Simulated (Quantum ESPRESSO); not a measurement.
## Collinear magnetic orders of V2O3 (Karelianite) with Quantum ESPRESSO

Does V2O3 (Karelianite) prefer parallel or opposed moments?

Main program and level: Quantum ESPRESSO 7.5; PBEsol; plane waves with GBRV 1.5 PBEsol potentials, no spin-orbit coupling.

## 1. The starting structure

It takes space group R-3c (No. 167, trigonal). Conventional cell: a = 4.952 Å, b = 4.952 Å, c = 14.002 Å, α = 90.00°, β = 90.00°, γ = 120.00°. V has 6 O at 1.96 to 2.06 Å nearest. O has 4 V at 1.96 to 2.06 Å nearest. Farther neighbours and most contacts between anions are not listed.

Coordinates:

```cif
data_structure
_symmetry_space_group_name_H-M 'R-3c:H'
_symmetry_Int_Tables_number 167
_cell_length_a 4.9520
_cell_length_b 4.9520
_cell_length_c 14.0020
_cell_angle_alpha 90.000
_cell_angle_beta 90.000
_cell_angle_gamma 120.000
_cell_volume 297.36
loop_
_atom_site_label
_atom_site_type_symbol
_atom_site_symmetry_multiplicity
_atom_site_Wyckoff_symbol
_atom_site_fract_x
_atom_site_fract_y
_atom_site_fract_z
_atom_site_occupancy
V1 V 12 c 0.33333 0.66667 0.01297 1
O1 O 18 e 0.31500 0.00000 0.25000 1
```

The cell comes from the Crystallography Open Database.

## 2. Run 1 (ferro ++++)

The signs are those of the starting moments on the seeded atoms, the atoms that are given a moment.

pw.in

```
&CONTROL
  calculation = 'scf'
  prefix = 'pwscf'
  outdir = './tmp'
  pseudo_dir = './pseudo'
  disk_io = 'nowf'
/
&SYSTEM
  ibrav = 0
  celldm(1) = 8
  nat = 10
  ntyp = 2
  ecutwfc = 40
  ecutrho = 280
  nbnd = 62
  occupations = 'smearing'
  smearing = 'fd'
  degauss = 0.00367493
  nspin = 2
  starting_magnetization(1) = 0.1538
  starting_magnetization(2) = 0
/
&ELECTRONS
  conv_thr = 2d-08
  electron_maxstep = 150
  mixing_beta = 0.3
/
ATOMIC_SPECIES
V      50.9415 v_pbesol_v1.4.uspp.F.UPF
O      15.9990 o_pbesol_v1.2.uspp.F.UPF
CELL_PARAMETERS alat
   0.5848702355717    0.3376749879451    1.1024977165342
  -0.5848702355717    0.3376749879451    1.1024977165342
   0.0000000000000   -0.6753499758902    1.1024977165342
ATOMIC_POSITIONS crystal
V       0.3463000000    0.3463000000    0.3463000000
V       0.1537000000    0.1537000000    0.1537000000
V       0.6537000000    0.6537000000    0.6537000000
V       0.8463000000    0.8463000000    0.8463000000
O       0.5650000000    0.9350000000    0.2500000000
O       0.2500000000    0.5650000000    0.9350000000
O       0.9350000000    0.2500000000    0.5650000000
O       0.4350000000    0.0650000000    0.7500000000
O       0.7500000000    0.4350000000    0.0650000000
O       0.0650000000    0.7500000000    0.4350000000
K_POINTS automatic
6 6 6 0 0 0
```

Launch:

```console
OMP_NUM_THREADS=1 mpirun -n 4 pw.x -nk 4 -in pw.in > pw.out
```

Log:

```text
Program PWSCF v.7.5 starts

     Message from routine setup:
     using ibrav=0 with symmetry is DISCOURAGED, use correct ibrav instead

     K-points division:     npool     =       4
     Subspace diagonalization in iterative solution of the eigenvalue problem:

     G-vector sticks info
     --------------------
     sticks:   dense  smooth     PW     G-vecs:    dense   smooth      PW
     Sum        1917    1091    339                52895    22817    3895

     Using Slab Decomposition

     bravais-lattice index     =            0
     lattice parameter (alat)  =       8.0000  a.u.
     unit-cell volume          =     668.8940 (a.u.)^3
     number of atoms/cell      =           10
     number of atomic types    =            2
     number of electrons       =        88.00
     number of Kohn-Sham states=           62
     kinetic-energy cutoff     =      40.0000  Ry
     charge density cutoff     =     280.0000  Ry
     scf convergence threshold =      2.0E-08
     mixing beta               =       0.3000
     number of iterations used =            8  plain     mixing
     Exchange-correlation= SLA  PW   PSX  PSC
                           (   1   4  10   8   0   0   0)

     celldm(1)=   8.000000  celldm(2)=   0.000000  celldm(3)=   0.000000
     celldm(4)=   0.000000  celldm(5)=   0.000000  celldm(6)=   0.000000

     crystal axes: (cart. coord. in units of alat)
               a(1) = (   0.584870   0.337675   1.102498 )
               a(2) = (  -0.584870   0.337675   1.102498 )
               a(3) = (   0.000000  -0.675350   1.102498 )

     reciprocal axes: (cart. coord. in units 2 pi/alat)
               b(1) = (  0.854890  0.493571  0.302344 )
               b(2) = ( -0.854890  0.493571  0.302344 )
               b(3) = ( -0.000000 -0.987143  0.302344 )

     PseudoPot. # 1 for V  read from file:
     v_pbesol_v1.4.uspp.F.UPF
     Pseudo is Ultrasoft + core correction, Zval = 13.0
     Generated by new atomic code, or converted to UPF format
     Using radial grid of  853 points,  6 beta functions with:
                l(1) =   0
                l(2) =   0
                l(3) =   1
                l(4) =   1
                l(5) =   2
                l(6) =   2
     Q(r) pseudized with  8 coefficients,  rinner =    1.100   1.100   1.100
                                                       1.100   1.100

     PseudoPot. # 2 for O  read from file:
     o_pbesol_v1.2.uspp.F.UPF
     Pseudo is Ultrasoft + core correction, Zval =  6.0
     Generated by new atomic code, or converted to UPF format
     Using radial grid of  737 points,  5 beta functions with:
                l(1) =   0
                l(2) =   0
                l(3) =   1
                l(4) =   1
                l(5) =   2
     Q(r) pseudized with  8 coefficients,  rinner =    0.900   0.900   0.900
                                                       0.900   0.900

     atomic species   valence    mass     pseudopotential
     V                13.00    50.94150     V ( 1.00)
     O                 6.00    15.99900     O ( 1.00)

     Starting magnetic structure
     atomic species   magnetization
     V               0.154
     O               0.000

     12 Sym. Ops., with inversion, found ( 6 have fractional translation)

   Cartesian axes

     site n.     atom                  positions (alat units)
         1        V      tau(   1) = (  -0.0000000  -0.0000000   1.1453849  )
         2        V      tau(   2) = (   0.0000000  -0.0000000   0.5083617  )
         3        V      tau(   3) = (   0.0000000  -0.0000000   2.1621083  )
         4        V      tau(   4) = (  -0.0000000   0.0000000   2.7991315  )
         5        O      tau(   5) = (  -0.2164020   0.3376750   1.9293710  )
         6        O      tau(   6) = (  -0.1842341  -0.3562471   1.9293710  )
         7        O      tau(   7) = (   0.4006361   0.0185721   1.9293710  )
         8        O      tau(   8) = (   0.2164020  -0.3376750   1.3781221  )
         9        O      tau(   9) = (   0.1842341   0.3562471   1.3781221  )
        10        O      tau(  10) = (  -0.4006361  -0.0185721   1.3781221  )

     number of k points=    32  Fermi-Dirac smearing, width (Ry)=  0.0037
                       cart. coord. in units 2pi/alat
        k(    1) = (   0.0000000   0.0000000   0.0000000), wk =   0.0046296
        k(    2) = (  -0.0000000  -0.1645238   0.0503906), wk =   0.0277778
        k(    3) = (  -0.0000000  -0.3290475   0.1007813), wk =   0.0277778
        k(    4) = (   0.0000000   0.4935713  -0.1511719), wk =   0.0138889
        k(    5) = (  -0.1424817  -0.0822619   0.1007813), wk =   0.0277778
        [... 27 further k-points ...]

     Dense  grid:    52895 G-vectors     FFT dimensions: (  60,  60,  60)

     Smooth grid:    22817 G-vectors     FFT dimensions: (  48,  48,  48)

     Check: negative core charge=   -0.000004
     Generating pointlists ...
     new r_m :   0.1913 (alat units)  1.5302 (a.u.) for type    1
     new r_m :   0.1913 (alat units)  1.5302 (a.u.) for type    2

     Initial potential from superposition of free atoms

     starting charge      87.9954, renormalised to      88.0000

     negative rho (up, down):  9.191E-04 6.613E-04
     Starting wfcs are   64 randomized atomic wfcs

     Self-consistent Calculation

     iteration #  1     ecut=    40.00 Ry     beta= 0.30
     Davidson diagonalization with overlap
     ethr =  1.00E-02,  avg # of iterations =  3.8

     negative rho (up, down):  5.348E-04 2.479E-03

     total energy              =    -773.53385150 Ry
     estimated scf accuracy    <       2.55597651 Ry

     total magnetization       =     5.35 Bohr mag/cell
     absolute magnetization    =     5.47 Bohr mag/cell

     iteration #  2     ecut=    40.00 Ry     beta= 0.30
     Davidson diagonalization with overlap
     ethr =  2.90E-03,  avg # of iterations =  2.2

     negative rho (up, down):  0.000E+00 3.208E-03

     total energy              =    -774.05440788 Ry
     estimated scf accuracy    <       0.29487557 Ry

     total magnetization       =     5.98 Bohr mag/cell
     absolute magnetization    =     6.42 Bohr mag/cell

     iteration #  3     ecut=    40.00 Ry     beta= 0.30
     Davidson diagonalization with overlap
     ethr =  3.35E-04,  avg # of iterations =  2.3

     negative rho (up, down):  0.000E+00 4.745E-03

     total energy              =    -774.10853505 Ry
     estimated scf accuracy    <       0.05170591 Ry

     total magnetization       =     5.59 Bohr mag/cell
     absolute magnetization    =     5.91 Bohr mag/cell

     [... further iterations left out ...]

     iteration # 11     ecut=    40.00 Ry     beta= 0.30
     Davidson diagonalization with overlap
     ethr =  4.15E-09,  avg # of iterations =  1.5

     negative rho (up, down):  0.000E+00 5.241E-03

     total energy              =    -774.12119018 Ry
     estimated scf accuracy    <       0.00000006 Ry

     total magnetization       =     4.73 Bohr mag/cell
     absolute magnetization    =     4.95 Bohr mag/cell

     iteration # 12     ecut=    40.00 Ry     beta= 0.30
     Davidson diagonalization with overlap
     ethr =  7.30E-11,  avg # of iterations =  2.4

     negative rho (up, down):  0.000E+00 5.244E-03

     total energy              =    -774.12119023 Ry
     estimated scf accuracy    <       0.00000005 Ry

     total magnetization       =     4.73 Bohr mag/cell
     absolute magnetization    =     4.95 Bohr mag/cell

     iteration # 13     ecut=    40.00 Ry     beta= 0.30
     Davidson diagonalization with overlap
     ethr =  5.88E-11,  avg # of iterations =  2.4

     negative rho (up, down):  0.000E+00 5.243E-03

     total energy              =    -774.12119029 Ry
     estimated scf accuracy    <       0.00000003 Ry

     total magnetization       =     4.73 Bohr mag/cell
     absolute magnetization    =     4.95 Bohr mag/cell

     iteration # 14     ecut=    40.00 Ry     beta= 0.30
     Davidson diagonalization with overlap
     ethr =  3.13E-11,  avg # of iterations =  1.8

     negative rho (up, down):  0.000E+00 5.243E-03

     Magnetic moment per site  (integrated on atomic sphere of radius R)
     atom   1 (R=0.191)  charge=  9.7344  magn=  0.9006
     atom   2 (R=0.191)  charge=  9.7344  magn=  0.9006
     atom   3 (R=0.191)  charge=  9.7344  magn=  0.9006
     atom   4 (R=0.191)  charge=  9.7344  magn=  0.9006
     atom   5 (R=0.191)  charge=  5.4311  magn= -0.0097
     atom   6 (R=0.191)  charge=  5.4311  magn= -0.0097
     atom   7 (R=0.191)  charge=  5.4311  magn= -0.0097
     atom   8 (R=0.191)  charge=  5.4311  magn= -0.0097
     atom   9 (R=0.191)  charge=  5.4311  magn= -0.0097
     atom  10 (R=0.191)  charge=  5.4311  magn= -0.0097

     End of self-consistent calculation

     [... lines left out ...]
     the Fermi energy is    13.2636 ev

!    total energy              =    -774.12119033 Ry
     estimated scf accuracy    <          4.7E-09 Ry
     smearing contrib. (-TS)   =      -0.00284163 Ry
     internal energy E=F+TS    =    -774.11834870 Ry

     The total energy is F=E-TS. E is the sum of the following terms:
     one-electron contribution =    -273.85819916 Ry
     hartree contribution      =     182.79984116 Ry
     xc contribution           =    -121.07241524 Ry
     ewald contribution        =    -561.98757545 Ry

     total magnetization       =     4.73 Bohr mag/cell
     absolute magnetization    =     4.95 Bohr mag/cell

     convergence has been achieved in  14 iterations

=------------------------------------------------------------------------------=
   JOB DONE.
=------------------------------------------------------------------------------=
```

Wall time 81 s (4 MPI ranks of Intel Xeon Platinum 8488C (Sapphire Rapids), shared host); peak memory 0.67 GiB; 5.4 min of CPU time.

Spin moment in the atom's sphere by atom:

| atom | spin moment in the atom's sphere (μB) |
| --- | --- |
| V1 | 0.901 |
| V2 | 0.901 |
| V3 | 0.901 |
| V4 | 0.901 |
| O5 | -0.010 |
| O6 | -0.010 |
| O7 | -0.010 |
| O8 | -0.010 |
| O9 | -0.010 |
| O10 | -0.010 |

Numbers from this step:

```
smearing term TS       : 0.03866 eV
magnetization          : 4.733 μB
absolute magnetization : 4.945 μB
final state            : ferromagnetic
```

(Continued in part 2 of 2.)

[Logs and program files are shortened in this print: banners, set-up blocks, solver, clock and traceback lines can be left out without a mark of their own.]

[Logs are printed without paths, hosts, clocks, repeated set-up lines and the standing remarks that a program may print on its own settings, such as how far it seeks lower states.]

[Hosts, paths, dates, database ids (printed as entryN), source tags and the programs' standing remarks are cut or masked in the printed files.]

[Where a cell is said to come from a database of computed structures, the database is the Materials Project.]
